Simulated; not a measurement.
Computed results, one entry a study. Some values are withheld and marked by numbers in brackets.

```
! title: Electron–phonon scattering in BaSi2 (P-3m1)
! method: DFT PBEsol, scalar-relativistic, plane waves, PAW
! program: unnamed code
! settings of one run: cutoff 420 eV, 6×6×4 k-mesh, Methfessel-Paxton occupations, smearing width 0.2 eV, 12×12×8 scattering mesh, 3×3×1 q-mesh
! cost: 7 runs, 6.1 min in all on 8 threads of Intel Xeon Platinum 8488C (Sapphire Rapids), shared host (the runs of this entry)
! notes: The q mesh has one point along an axis, so branches along it are rough. The resistivity is not converged: the component that moves most changes by 36 % between the two finest meshes at 300 K. In the run quoted no mode is imaginary at the wavevectors of the 3×3×1 mesh; wavevectors off that mesh are interpolated. The q mesh has a single point along one axis, so the branches along it come from the interpolation and are rough. Only scattering by harmonic phonons counts; impurities, grain boundaries and thermal expansion are left out.
! run: PBEsol, q 3×3×1, k 6×6×4, scattering 12×12×8
! coupling constant λ: [1]
! log mean phonon energy ħω_log: 19.0 meV
! states at the Fermi level: 0.474 states/eV/spin/cell
! resistivity at 300 K: 26.3, 26.3, 41.0 μΩ cm (xx, yy, zz)
! Drude plasma energy: 3.98, 3.98, 3.33 eV (xx, yy, zz)
! resistivity times mean free path: 22.2, 22.2, 26.5 × 10⁻¹⁶ Ω m² (xx, yy, zz)
! change between its two finest scattering meshes: λ 23 %, resistivity at 300 K 36 %
! time of that run: 31 s
CELL_PARAMETERS angstrom
4.02992 0.00000 0.00000
-2.01496 3.49001 0.00000
0.00000 0.00000 5.22855
ATOMIC_POSITIONS crystal
Ba 0.00000 0.00000 0.00000
Si 0.33333 0.66667 0.43725
Si 0.66667 0.33333 0.56275
```

Fill in the bracketed values.

[1] coupling constant λ (BaSi2 (P-3m1)): 0.370. On the last rung that gave a resistivity at the base settings (q 3×3×1, k 6×6×4, scattering 12×12×8), BaSi2 (P-3m1) has λ = 0.37 and a phonon-limited resistivity of 31.2 μΩ cm at 300 K.

[Logs are printed without paths, hosts, clocks, repeated set-up lines and the standing remarks that a program may print on its own settings, such as how far it seeks lower states.]

[Hosts, paths, dates, database ids (printed as entryN), source tags and the programs' standing remarks are cut or masked in the printed files.]
